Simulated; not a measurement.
# LuH2 (Fm-3m): cost and accuracy of phonon frequencies

Which level is worth its cost for the vibrations of LuH2 (Fm-3m)?

Program: an electronic-structure code. Level of theory: DFT PBEsol, scalar-relativistic, plane waves, PAW, in the first sound run; inputs show where later runs differ. Results are calculated unless marked as measured.

### Step 1. Starting point

The structure is cubic, space group Fm-3m (No. 225). Conventional cell: a = 5.033 Å, b = 5.033 Å, c = 5.033 Å, α = 90.00°, β = 90.00°, γ = 90.00°. Lu has 8 H at 2.18 Å nearest. Nearest to H lie 4 Lu at 2.18 Å. Farther neighbours are not listed.

### Step 2. Relaxation

Harmonic phonons are second derivatives at a point where the forces vanish, and they are wanted at zero stress, so atoms and cell are relaxed first.

input.yaml

```yaml
crystal:
  lattice:
    - [0.0, 2.5165, 2.5165]
    - [2.5165, 0.0, 2.5165]
    - [2.5165, 2.5165, 0.0]
  atoms:
    - { symbol: Lu, position: [0.0, 0.0, 0.0] }
    - { symbol: H, position: [0.25, 0.25, 0.25] }
    - { symbol: H, position: [0.75, 0.75, 0.75] }
kpoints:
  mp_grid: { grid: [12, 12, 12] }
hamiltonian:
  xc: pbesol
scf:
  occupations: { method: gaussian, width: 0.1 }
output:
  forces: true
  stress: true
  eigenvalues: true
  write_density: true
  write_potential: true
  elf: true
  volumetric_format: npy
relax:
  adjacent_minimum: "off"
  f_tol: 0.005
  max_steps: 80
  cell: { stress_tol: 0.05 }
```

Started as:

```sh
$ dft run input.yaml --threads 4 --pin off --max-ram 7168MiB --backend cpu --events-out ev --progress --plain --runs-dir out
```

Numbers of over 12 decimals in the logs are rounded to 6 here.

The log of the run:

```text
Engine: dft, aarch64-unknown-linux-gnu
Pseudopotentials: kind: paw
Pseudopotential: Lu, paw, valence charge 25, recommended cutoff 420 eV (normal), Lu.paw
Pseudopotential: H, paw, valence charge 1, recommended cutoff 420 eV (normal), H.paw
Functional definition: PBEsol
  exchange = pbesol_x
  correlation = pbesol_c
Crystal: 3 atoms, lattice volume = 31.873 Å³
Basis set: ecut = 420 eV, 609 PW (Γ), exchange–correlation on 48×48×48 points (8 copies of the dense FFT grid, shifted against one another)
Bands: 18, of which v1, the nominal top of the filled ones, is band 14 counted from 1 (13 counted from 0)
Symmetry: 48 space group operations
Space group: Fm-3m (ITA 225), of the structure as read, at distance tolerance 3.2e-5 Å
k-points: 72 of 1728
Non-local potential: Lu, projectors of the file, l = 0: 3, l = 1: 2, l = 2: 2, l = 3: 3
Non-local potential: H, projectors of the file, l = 0: 2, l = 1: 1
PAW form: soft (Blöchl's): semilocal exchange-correlation on the pseudo side does not see the compensation charge
PAW frozen core: Lu, regenerated for the run's functional, and the local potential with it (the file was generated under x = pbe(κ = 0.804, μ = 0.219515), c = pbe(β = 0.066725))
PAW one-centre angular grid: Lu, 590 points (default); XC on 64 Gauss nodes
PAW one-centre angular grid: H, 110 points (default); XC on 64 Gauss nodes
Initial density: superposition of atomic densities (neutral atoms: chi_scale 0, normalization atom), corrected by the library's trained network
Initial wavefunctions: pseudopotential atomic-orbital guess
Functional: x = pbesol(κ = 0.804, μ = 0.123457), c = pbesol(β = 0.046)
SCF iter   1: F=—  HF=-14644.940444 eV  |F-HF|=—  |Δ(HF+E_count)|=         —  Δρ=7.23e-3  dr2=1.10e-2  ethr=1.77e-3  ⟨swp⟩=5.2  Hψ=7425  notcnv=0
preconditioner: auto → none  [insulator: Δε(μ)=0.263 eV  Ē_g=14.285 eV  σ=0.100 eV  W_gap=0.67  n_scr=14 (ndim 8)  ℏωp=32.9 eV  f_vac=0.000  D(μ)=0.45/eV (n_scr^D=0)  ε∞_Penn≈6.3]
SCF iter   2: F=—  HF=-14644.934789 eV  |F-HF|=—  |Δ(HF+E_count)|=   5.66e-3  Δρ=2.43e-3  dr2=1.05e-3  ethr=4.06e-5  ⟨swp⟩=2.2  Hψ=2966  notcnv=0  defer=11
SCF iter   3: F=—  HF=-14644.934621 eV  |F-HF|=—  |Δ(HF+E_count)|=   1.68e-4  Δρ=4.20e-4  dr2=5.09e-5  ethr=3.89e-6  ⟨swp⟩=2.0  Hψ=1982  notcnv=0  defer=11
SCF iter   4: F=—  HF=-14644.934583 eV  |F-HF|=—  |Δ(HF+E_count)|=   3.72e-5  Δρ=2.52e-4  dr2=8.05e-6  ethr=1.89e-7  ⟨swp⟩=3.0  Hψ=3003  notcnv=0  defer=13
SCF iter   5: F=—  HF=-14644.934581 eV  |F-HF|=—  |Δ(HF+E_count)|=   2.27e-6  Δρ=7.81e-5  dr2=8.60e-7  ethr=2.98e-8  ⟨swp⟩=3.2  Hψ=2988  notcnv=0  defer=11
SCF iter   6: F=-14644.934581 eV  HF=-14644.934581 eV  |F-HF|=1.10e-9  |Δ(HF+E_count)|=   3.35e-7  Δρ=1.71e-5  dr2=3.89e-8  ethr=3.70e-10  ⟨swp⟩=15.4  Hψ=13221  notcnv=0
SCF 1 converged in 6 iterations: F = -14644.934581 eV  dr2 = 3.89e-8
  Residual-converged pass: ⟨swp⟩=1.0  Hψ=1587  notcnv=0  max |occ|·‖R‖ = 7.0e-9 eV (tolerance 1.0e-8 eV)  dr2=3.89e-8  dr2_onsite=1.43e-8  max |Δocc| = 4.0e-12
  greatest PAW one-centre occupation: 0.998 electrons in one spin orbital (limit 2), on the Lu atom at site 0 (counted from 0), in its partial waves of l = 0
relax step   1: F+E_penalty+E_count = -14644.93458143 eV  Δ(F+E_penalty+E_count) = +0.000e0 eV  max|allowed force component| = 1.084e-19 eV/Å  Δτ_max = 0.0000 Å  P = -4.075 GPa  Ω = 31.873 Å³  (6 SCF iters, dr2 threshold 1.00e-7 eV, accepted)
Crystal: 3 atoms, lattice volume = 27.864 Å³
Basis set: ecut = 420 eV, 537 PW (Γ), exchange–correlation on 48×48×48 points (8 copies of the dense FFT grid, shifted against one another)
Initial density: handed on by an earlier stage of this run
Initial wavefunctions: those handed on with the density
iter 1 solved again at ethr=2.28e-4 eV; its pass at ethr=3.10e-3 eV (dr2=6.17e-2 eV) is discarded
SCF iter   1: F=—  HF=-14644.902458 eV  |F-HF|=—  |Δ(HF+E_count)|=         —  Δρ=1.66e-2  dr2=5.99e-2  ethr=2.28e-4  ⟨swp⟩=1.9  Hψ=10722  notcnv=0
preconditioner: auto → none  [insulator: Δε(μ)=0.307 eV  Ē_g=14.422 eV  σ=0.100 eV  W_gap=0.69  n_scr=14 (ndim 8)  ℏωp=35.2 eV  f_vac=0.000  D(μ)=0.46/eV (n_scr^D=0)  ε∞_Penn≈6.9]
SCF iter   2: F=—  HF=-14644.885134 eV  |F-HF|=—  |Δ(HF+E_count)|=   1.73e-2  Δρ=5.26e-3  dr2=6.71e-3  ethr=2.22e-4  ⟨swp⟩=3.2  Hψ=3033  notcnv=0
SCF iter   3: F=—  HF=-14644.878985 eV  |F-HF|=—  |Δ(HF+E_count)|=   6.15e-3  Δρ=3.20e-3  dr2=1.85e-3  ethr=2.49e-5  ⟨swp⟩=3.4  Hψ=3797  notcnv=0  defer=21
SCF iter   4: F=—  HF=-14644.878169 eV  |F-HF|=—  |Δ(HF+E_count)|=   8.16e-4  Δρ=1.06e-3  dr2=2.07e-4  ethr=6.84e-6  ⟨swp⟩=2.1  Hψ=2207  notcnv=0  defer=26
SCF iter   5: F=—  HF=-14644.878099 eV  |F-HF|=—  |Δ(HF+E_count)|=   7.01e-5  Δρ=1.73e-4  dr2=4.08e-6  ethr=7.68e-7  ⟨swp⟩=2.6  Hψ=2345  notcnv=0  defer=26
SCF iter   6: F=-14644.878099 eV  HF=-14644.878099 eV  |F-HF|=1.25e-7  |Δ(HF+E_count)|=   6.59e-9  Δρ=3.07e-5  dr2=1.15e-7  ethr=1.11e-9  ⟨swp⟩=14.0  Hψ=15269  notcnv=0
SCF 2 converged in 6 iterations: F = -14644.878099 eV  dr2 = 1.15e-7
relax step   2: F+E_penalty+E_count = -14644.87809875 eV  Δ(F+E_penalty+E_count) = +5.648e-2 eV  max|allowed force component| = 2.229e-19 eV/Å  Δτ_max = 0.0000 Å  P = +10.430 GPa  Ω = 27.864 Å³  energy of the carried Pulay correction = +4.032e-3 eV  (6 SCF iters, dr2 threshold 3.00e-7 eV, rejected (line search))
Crystal: 3 atoms, lattice volume = 30.635 Å³
iter 1 solved again at ethr=1.36e-4 eV; its pass at ethr=3.10e-3 eV (dr2=3.67e-2 eV) is discarded
SCF iter   1: F=—  HF=-14644.968981 eV  |F-HF|=—  |Δ(HF+E_count)|=         —  Δρ=1.20e-2  dr2=3.66e-2  ethr=1.36e-4  ⟨swp⟩=2.0  Hψ=10412  notcnv=0
preconditioner: auto → none  [insulator: Δε(μ)=0.273 eV  Ē_g=14.569 eV  σ=0.100 eV  W_gap=0.67  n_scr=14 (ndim 8)  ℏωp=33.5 eV  f_vac=0.000  D(μ)=0.45/eV (n_scr^D=0)  ε∞_Penn≈6.3]
SCF iter   2: F=—  HF=-14644.957531 eV  |F-HF|=—  |Δ(HF+E_count)|=   1.14e-2  Δρ=3.42e-3  dr2=3.28e-3  ethr=1.36e-4  ⟨swp⟩=3.1  Hψ=2917  notcnv=0
SCF iter   3: F=—  HF=-14644.954554 eV  |F-HF|=—  |Δ(HF+E_count)|=   2.98e-3  Δρ=2.24e-3  dr2=1.03e-3  ethr=1.21e-5  ⟨swp⟩=3.2  Hψ=3530  notcnv=0  defer=21
SCF iter   4: F=—  HF=-14644.954085 eV  |F-HF|=—  |Δ(HF+E_count)|=   4.69e-4  Δρ=9.11e-4  dr2=1.80e-4  ethr=3.83e-6  ⟨swp⟩=2.1  Hψ=2212  notcnv=0  defer=21
SCF iter   5: F=—  HF=-14644.954003 eV  |F-HF|=—  |Δ(HF+E_count)|=   8.16e-5  Δρ=1.80e-4  dr2=5.48e-6  ethr=6.66e-7  ⟨swp⟩=2.7  Hψ=2481  notcnv=0  defer=21
SCF iter   6: F=—  HF=-14644.954001 eV  |F-HF|=—  |Δ(HF+E_count)|=   2.28e-6  Δρ=4.73e-5  dr2=3.91e-7  ethr=2.03e-8  ⟨swp⟩=3.3  Hψ=2976  notcnv=0  defer=21
SCF iter   7: F=—  HF=-14644.954001 eV  |F-HF|=—  |Δ(HF+E_count)|=   1.63e-7  Δρ=9.77e-6  dr2=1.25e-8  ethr=1.45e-9  ⟨swp⟩=2.3  Hψ=2274  notcnv=0  defer=21
SCF iter   8: F=—  HF=-14644.954001 eV  |F-HF|=—  |Δ(HF+E_count)|=   3.43e-9  Δρ=5.58e-7  dr2=3.74e-11  ethr=4.63e-11  ⟨swp⟩=2.3  Hψ=2311  notcnv=0  defer=21
SCF iter   9: F=-14644.954001 eV  HF=-14644.954001 eV  |F-HF|=0.00e0  |Δ(HF+E_count)|=  3.82e-11  Δρ=1.99e-7  dr2=1.08e-11  ethr=1.00e-12  ⟨swp⟩=11.4  Hψ=9957  notcnv=0
SCF 3 converged in 9 iterations: F = -14644.954001 eV  dr2 = 1.08e-11
relax step   3: F+E_penalty+E_count = -14644.95400077 eV  Δ(F+E_penalty+E_count) = -1.942e-2 eV  max|allowed force component| = 2.530e-19 eV/Å  Δτ_max = 0.0000 Å  P = -0.528 GPa  Ω = 30.635 Å³  energy of the carried Pulay correction = +1.190e-3 eV  (9 SCF iters, accepted)
[...]
relax step   4: F+E_penalty+E_count = -14644.95443304 eV  Δ(F+E_penalty+E_count) = -4.323e-4 eV  max|allowed force component| = 3.975e-19 eV/Å  Δτ_max = 0.0000 Å  P = -0.014 GPa  Ω = 30.473 Å³  energy of the carried Pulay correction = +1.348e-3 eV  (5 SCF iters, dr2 threshold 3.00e-7 eV, accepted)
Initial wavefunctions: pseudopotential atomic-orbital guess (no wavefunctions were taken with the density)
iter 1 solved again at ethr=1.28e-8 eV; its pass at ethr=3.10e-3 eV (dr2=3.46e-6 eV) is discarded
SCF iter   1: F=—  HF=-14644.953145 eV  |F-HF|=—  |Δ(HF+E_count)|=         —  Δρ=1.18e-4  dr2=4.66e-7  ethr=1.28e-8  ⟨swp⟩=5.6  Hψ=13659  notcnv=0
preconditioner: auto → none  [insulator: Δε(μ)=0.277 eV  Ē_g=14.400 eV  σ=0.100 eV  W_gap=0.68  n_scr=14 (ndim 8)  ℏωp=33.6 eV  f_vac=0.000  D(μ)=0.45/eV (n_scr^D=0)  ε∞_Penn≈6.5]
SCF iter   2: F=—  HF=-14644.953150 eV  |F-HF|=—  |Δ(HF+E_count)|=   5.19e-6  Δρ=6.29e-5  dr2=2.03e-7  ethr=1.72e-9  ⟨swp⟩=2.6  Hψ=2579  notcnv=0
SCF iter   3: F=—  HF=-14644.953151 eV  |F-HF|=—  |Δ(HF+E_count)|=   2.66e-7  Δρ=3.18e-5  dr2=4.55e-8  ethr=7.51e-10  ⟨swp⟩=2.3  Hψ=2461  notcnv=0
SCF iter   4: F=—  HF=-14644.953151 eV  |F-HF|=—  |Δ(HF+E_count)|=   7.80e-8  Δρ=7.74e-6  dr2=2.05e-9  ethr=1.69e-10  ⟨swp⟩=2.6  Hψ=2742  notcnv=0
SCF iter   5: F=—  HF=-14644.953151 eV  |F-HF|=—  |Δ(HF+E_count)|=   7.73e-9  Δρ=8.24e-7  dr2=3.10e-11  ethr=7.58e-12  ⟨swp⟩=2.1  Hψ=2270  notcnv=0
SCF iter   6: F=-14644.953151 eV  HF=-14644.953151 eV  |F-HF|=1.82e-12  |Δ(HF+E_count)|=  7.46e-11  Δρ=4.72e-8  dr2=1.38e-13  ethr=1.00e-12  ⟨swp⟩=8.5  Hψ=8277  notcnv=0
SCF 5 converged in 6 iterations: F = -14644.953151 eV  dr2 = 1.38e-13
relax step   5: F+E_penalty+E_count = -14644.95315074 eV  Δ(F+E_penalty+E_count) = +1.282e-3 eV  max|allowed force component| = 3.012e-19 eV/Å  Δτ_max = 0.0000 Å  P = -0.029 GPa  Ω = 30.473 Å³  stress off target by 2.90e-2 GPa  SCF on the basis re-selected at this cell (its energy is not comparable with the rows above)  (6 SCF iters)
basis re-selected at this cell: Δ(F+E_penalty+E_count) = +1.282e-3 eV, ΔP = -0.015 GPa vs the last step (what re-selecting the basis moved, of the pressure what is left beyond the Pulay correction that the steps carried, after the strain that the cell walked since its last selection, with what the two solves' SCF thresholds leave and, on support functions, any second-order correction that the steps lacked; it is no m [...]
SCF converged after 6 iterations
Free energy (F): -14644.953151 eV
Harris-Foulkes:  -14644.953151 eV  (|F-HF|=1.82e-12)
Internal energy: -14644.950898 eV  (E = F + TS)
E sigma→0 (E₀):  -14644.952024 eV
Entropy (-TS):   -0.002253 eV (-0.751 meV/atom)
Fermi energy:    13.721816 eV
--- Per-component energies (eV) ---
  E_band       = 11.984945
  E_kinetic    = 450.335982
  E_local      = -6700.078253  (includes V_loc(G=0)·N_el)
  E_nonlocal   = 583.041431
  E_hartree    = 2806.927135
  E_xc         = -236.514979
  E_vxc        = -283.679850  (∫ρ·V_xc dr)
  E_paw        = -7255.893976  (= ΣΔE_a)
  E_vpaw       = 348.513820  (= ΣTr[D̂ρ^β])
  E_aug_tail   = -0.002455  (compensation charges beyond the density's cutoff)
  E_ewald      = -4293.957951
  E_core_change = 1.192168  (= ΣΔE_core)
  E_smearing   = -0.002253  (= −TS)
  E_closure    = -0.000000  (closes the sum)
  Σ components = -14644.953151   (vs F -14644.953151, Δ=0.00e0)
--- Forces (eV/Å), atoms counted from 1 ---
  atom   1  Lu    -0.00000000     0.00000000     0.00000000
  atom   2  H     -0.00000000    -0.00000000    -0.00000000
  atom   3  H      0.00000000     0.00000000     0.00000000
  max |Σ_I F_I| component: 7.23e-20 eV/Å
--- Stress (GPa, compression-positive) ---
       -0.028988       0.000000       0.000000
       -0.000000      -0.028988       0.000000
        0.000000       0.000000      -0.028988
  P = ⅓ Tr σ = -0.0290 GPa (-0.290 kbar)
--- Band table (eV; the first three rows and the last of 72) ---
  k-point 0: bands = [... 10 lower, 9.1091, 9.1091, 13.4871, 15.2137, 15.2137, 15.2137, 18.1877, 18.1877]
  k-point 1: bands = [... 10 lower, 9.1029, 9.1093, 12.6861, 15.3096, 15.3096, 16.2145, 18.0687, 18.0687]
  k-point 2: bands = [... 10 lower, 9.0875, 9.1098, 11.6107, 15.5226, 15.5226, 17.7997, 17.8798, 17.8798]
  k-point 71: bands = [... 10 lower, 9.0719, 9.4093, 9.4093, 12.6631, 15.6255, 20.1305, 20.5847, 20.5847]
--- Relaxed structure (4 steps of the walk, 3 accepted, 1 SCFs on fresh bases) ---
  F+E_penalty+E_count = -14644.95315074 eV   max|allowed force component| = 3.012e-19 eV/Å   (the final SCF, on the basis selected at the relaxed cell)
  cell:  # Å, volume = 30.4735 Å³
    - [0, 2.479119, 2.479119]
    - [2.479119, 0, 2.479119]
    - [2.479119, 2.479119, 0]
  atoms:
    - { symbol: Lu, position: [0, 0, 0] }
    - { symbol: H, position: [0.25, 0.25, 0.25] }
    - { symbol: H, position: [0.750000, 0.750000, 0.750000] }
```

Run time: 4.9 s. Hardware: 4 threads of Arm Neoverse V1, shared host; peak memory 0.35 GiB; 17 s of CPU time.

Step by step:

```tsv
step	energy less that of the first step (eV)	largest force component (eV/Å)	pressure (GPa)	volume (Å³)
1	0.0000	0.0000	-4.07	31.87
2	0.0565	0.0000	10.43	27.86
3	-0.0194	0.0000	-0.53	30.63
4	-0.0199	0.0000	-0.01	30.47
5*	-0.0186	0.0000	-0.03	30.47
```

Relaxation steps marked * repeat the geometry before them on a plane-wave basis chosen anew for their cell, so energy and pressure can jump there. Relaxation step 2 was tried and not accepted.

The run keeps the 48 symmetry operations that it works with, so distortions that break them were not tested.

```tsv
conventional cell, symmetrised	before	after	change
a (Å)	5.033	4.958	-1.5 %
b (Å)	5.033	4.958	-1.5 %
c (Å)	5.033	4.958	-1.5 %
volume (Å³/atom)	10.62	10.16	-4.4 %
```

The relaxed structure:

```xyz
3
Lattice="0.0000 2.4791 2.4791 2.4791 0.0000 2.4791 2.4791 2.4791 0.0000" Properties=species:S:1:pos:R:3 pbc="T T T"
Lu    0.0000    0.0000    0.0000
H     1.2396    1.2396    1.2396
H     3.7187    3.7187    3.7187
```

Numbers from this step:

- pressure: -0.02899 GPa
- volume per atom: 10.16 Å³
- gap on the k-mesh: 0 eV

ELF in the ac plane of a cell with a along [110], b along [-110] and c along [001] of the cube at fractional y = 0.000, with atoms of Lu and H within 0.2 Å of it. It is the smooth field of the valence electrons, not physical close to the nuclei.

Ten even steps from '0' (0.11) to '9' (1.00), each cell a mean:
```
88401202788840120278
76216741477621674147
31059982023105998202
00289995000028999500
11379985111137998511
22235542222223554222
33211111233321111123
32222222233222222223
22257864222225786422
00379995100037999510
00179994000017999400
53138961245313896124
87313511588731351158
88500002788850000278
```
Columns run along a (7.0 Å), rows up along c (5.0 Å), edges of the conventional cell, whose origin can differ from the input's. Atoms in or near the plane, at fractional coordinates: Lu at (0.00, 0.00), Lu at (0.50, 0.00), H at (0.25, 0.25), H at (0.75, 0.25), H at (0.25, 0.75), H at (0.75, 0.75).

Electrostatic potential energy in the ac plane of a cell with a along [110], b along [-110] and c along [001] of the cube at fractional y = 0.000, with atoms of Lu and H within 0.2 Å of it. With pseudopotentials it is smooth inside the atoms' cores, unlike the true potential.

Values in eV, 8 rows by 16 columns, each cell a mean:
```
-57 -31   2  12  13   8 -16 -50 -57 -31   2  12  13   8 -16 -50
 -3   5  11  -3 -14  10   8  -1  -3   5  11  -3 -14  10   8  -1
 15  15  15   4  -2  13  15  15  15  15  15   4  -2  13  15  15
 17  17  16  14  14  15  16  17  17  17  16  14  14  15  16  17
 17  17  16  14  14  15  16  17  17  17  16  14  14  15  16  17
 13  14  14  -2 -14  12  14  13  13  14  14  -2 -14  12  14  13
-16  -3   9   4  -2  10   3 -12 -16  -3   9   4  -2  10   3 -12
-65 -39  -1  12  13   7 -23 -59 -65 -39  -1  12  13   7 -23 -59
```
Columns run along a (7.0 Å; values clipped at the 3rd and 97th percentile), rows up along c (5.0 Å), edges of the conventional cell, whose origin can differ from the input's. Atoms in or near the plane, at fractional coordinates: Lu at (0.00, 0.00), Lu at (0.50, 0.00), H at (0.25, 0.25), H at (0.75, 0.25), H at (0.25, 0.75), H at (0.75, 0.75).

Valence density in the ac plane of a cell with a along [110], b along [-110] and c along [001] of the cube at fractional y = 0.000, with atoms of Lu and H within 0.2 Å of it. It is the smooth field of the valence electrons, not physical close to the nuclei.

Values in e/Å³, 8 rows by 16 columns, each cell a mean:
```
18  5  1  0  0  0  2 13 18  5  1  0  0  0  2 13
 1  0  0  1  1  0  0  1  1  0  0  1  1  0  0  1
 0  0  0  1  1  0  0  0  0  0  0  1  1  0  0  0
 0  0  0  0  0  0  0  0  0  0  0  0  0  0  0  0
 0  0  0  0  0  0  0  0  0  0  0  0  0  0  0  0
 0  0  0  1  1  0  0  0  0  0  0  1  1  0  0  0
 2  1  0  1  1  0  0  2  2  1  0  1  1  0  0  2
27  7  1  0  0  0  3 19 27  7  1  0  0  0  3 19
```
Columns run along a (7.0 Å), rows up along c (5.0 Å), edges of the conventional cell, whose origin can differ from the input's. Atoms in or near the plane, at fractional coordinates: Lu at (0.00, 0.00), Lu at (0.50, 0.00), H at (0.25, 0.25), H at (0.75, 0.25), H at (0.25, 0.75), H at (0.75, 0.75).

In this step the volume went from 10.62 to 10.16 Å³/atom.

### Step 3. Relaxing to small forces for the phonons

Phonons need a cell at rest on their own settings, so the relaxation is repeated with tight tolerances on forces and stress, using the mesh and the filling of the phonon run that follows.

input.yaml

```yaml
crystal:
  lattice:
    - [0.0, 2.4791187371, 2.4791187371]
    - [2.4791187371, 0.0, 2.4791187371]
    - [2.4791187371, 2.4791187371, 0.0]
  atoms:
    - { symbol: Lu, position: [0.0, 0.0, 0.0] }
    - { symbol: H, position: [0.25, 0.25, 0.25] }
    - { symbol: H, position: [0.75, 0.75, 0.75] }
kpoints:
  mp_grid: { grid: [12, 12, 12] }
hamiltonian:
  xc: pbesol
scf:
  occupations: { method: methfessel_paxton, width: 0.15 }
output:
  forces: true
  stress: true
  eigenvalues: true
relax:
  adjacent_minimum: "off"
  f_tol: 0.001
  max_steps: 60
  cell: { stress_tol: 0.01 }
```

The log of the run:

```text
[...]
Crystal: 3 atoms, lattice volume = 30.473 Å³
Basis set: ecut = 420 eV, 609 PW (Γ), exchange–correlation on 48×48×48 points (8 copies of the dense FFT grid, shifted against one another)
Bands: 18, of which v1, the nominal top of the filled ones, is band 14 counted from 1 (13 counted from 0)
Symmetry: 48 space group operations
[...]
k-points: 72 of 1728
[...]
k-point 71: bands = [... 10 lower, 9.0774, 9.4146, 9.4146, 12.6674, 15.6313, 20.1373, 20.5918, 20.5918]
--- Relaxed structure (3 steps of the walk, 2 accepted, 1 SCFs on fresh bases) ---
[...]
cell:  # Å, volume = 30.4638 Å³
    - [0, 2.478855, 2.478855]
    - [2.478855, 0, 2.478855]
    - [2.478855, 2.478855, 0]
  atoms:
    - { symbol: Lu, position: [0, 0, 0] }
    - { symbol: H, position: [0.25, 0.25, 0.25] }
    - { symbol: H, position: [0.75, 0.75, 0.75] }
[key lines of the parts left out:]
SCF converged after 6 iterations
Free energy (F): -14644.951825 eV
Fermi energy:    13.712992 eV
P = ⅓ Tr σ = -0.0007 GPa (-0.007 kbar)
```

Elapsed: 3.4 s, on 4 threads; peak memory 0.35 GiB.

Little changed from the start: no atom moved by 0.005 Å and no cell edge by 0.1 %.

Numbers from this step:

```
pressure        : -6.51e-4 GPa
volume per atom : 10.15 Å³
```

The forces vanish by symmetry and the pressure is -0.001 GPa, within the tolerances set. The cell now holds 10.15 Å³/atom.

(Continued in part 2 of 3.)

[Logs are printed without paths, hosts, clocks, repeated set-up lines and the standing remarks that a program may print on its own settings, such as how far it seeks lower states.]

[Hosts, paths, dates, database ids (printed as entryN), source tags and the programs' standing remarks are cut or masked in the printed files.]
